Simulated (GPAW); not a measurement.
The K K edge of atom 1 in K2S (Cmcm), with 6 K at 3.26 to 3.32 Å, 6 S at 3.33 to 3.41 Å and 2 K at 3.42 Å (14-fold, site symmetry 2/m), was computed in 2 ways: full core hole (charged cell) and no core hole. Program and functional: GPAW, RPBE, Gaussian full width 0.9 eV up to 4 eV, rising linearly to 3.5 eV at 25 eV; cells of 6 and 18 atoms (the run without a hole in the smaller).

Each run is counted from its own lowest empty level or Fermi level and scaled to a mean of 1 over its first 20 eV.

```tsv
E (eV)	run 1	run 2
-2.0	0.00	0.00
-1.0	0.00	0.00
0.0	0.01	0.01
1.0	0.12	0.21
2.0	1.45	0.89
3.0	2.58	1.70
4.0	1.81	1.90
5.0	0.89	1.24
6.0	0.49	0.64
7.0	0.38	0.46
8.0	0.53	0.66
9.0	0.81	0.87
10.0	0.92	0.83
11.0	0.80	0.75
12.0	0.88	0.90
13.0	1.09	1.02
14.0	1.14	1.08
15.0	1.23	1.26
16.0	1.30	1.38
17.0	1.21	1.36
18.0	1.05	1.25
19.0	0.90	1.08
20.0	0.78	0.92
21.0	0.72	0.84
22.0	0.76	0.86
23.0	0.85	0.93
24.0	0.92	0.97
25.0	0.92	0.96
26.0	0.88	0.90
27.0	0.83	0.83
28.0	0.82	0.80
```

**Question.** Which run is which?

Run 1: full core hole (charged cell) (area from −2 to 6 eV 7.1, main maxima 2.8 eV (2.63), 9.9 eV (0.92), 16.0 eV (1.30) and 24.5 eV (0.93)). Run 2: no core hole (area from −2 to 6 eV 6.3, main maxima 3.6 eV (2.17), 9.3 eV (0.88), 16.3 eV (1.39) and 24.3 eV (0.97)). With each curve scaled to its own mean, the area from −2 to 6 eV with the hole is 7.1 against 6.3, and the centre of weight from −1 to 20 eV moves by -0.6 eV (first and strongest maxima below 20 eV: 3.6 eV (2.17), 9.3 eV (0.88) and 16.3 eV (1.39) without the hole, 2.8 eV (2.63), 9.9 eV (0.92) and 16.0 eV (1.30) with it); the shape changes all the same, by 24 % r.m.s.

What the underlying runs cost (GPAW, RPBE, K2S, cutoff 430 eV), all on 4 MPI ranks of Arm Neoverse V2, shared host:

| run | atoms | k-mesh | spectrum's k-mesh | empty bands | core hole | wall time |
| --- | --- | --- | --- | --- | --- | --- |
| SCF | 6 | 6×6×4 | – | – | – | 19 s |
| core-level spectrum | 6 | 6×6×4 | 5×5×4 | 90 | – | 70 s |
| core-level spectrum | 18 | 3×3×3 | 3×3×3 | 262 | FCH | 10 min |

[Banner, clock and machine lines of the logs are left out without a mark of their own.]

[Logs are printed without paths, hosts, clocks, repeated set-up lines and the standing remarks that a program may print on its own settings, such as how far it seeks lower states.]

[Hosts, paths, dates, database ids (printed as entryN), source tags and the programs' standing remarks are cut or masked in the printed files.]

[Lists of maxima count a maximum above −3 eV only where it reaches 4 % of the highest in the window and stands out from its surroundings by 2 % of it (1.5 % where it reaches 55 %); shoulders and weaker maxima are passed over, and of the rest the first, up to two pre-edge ones and the few strongest are named.]
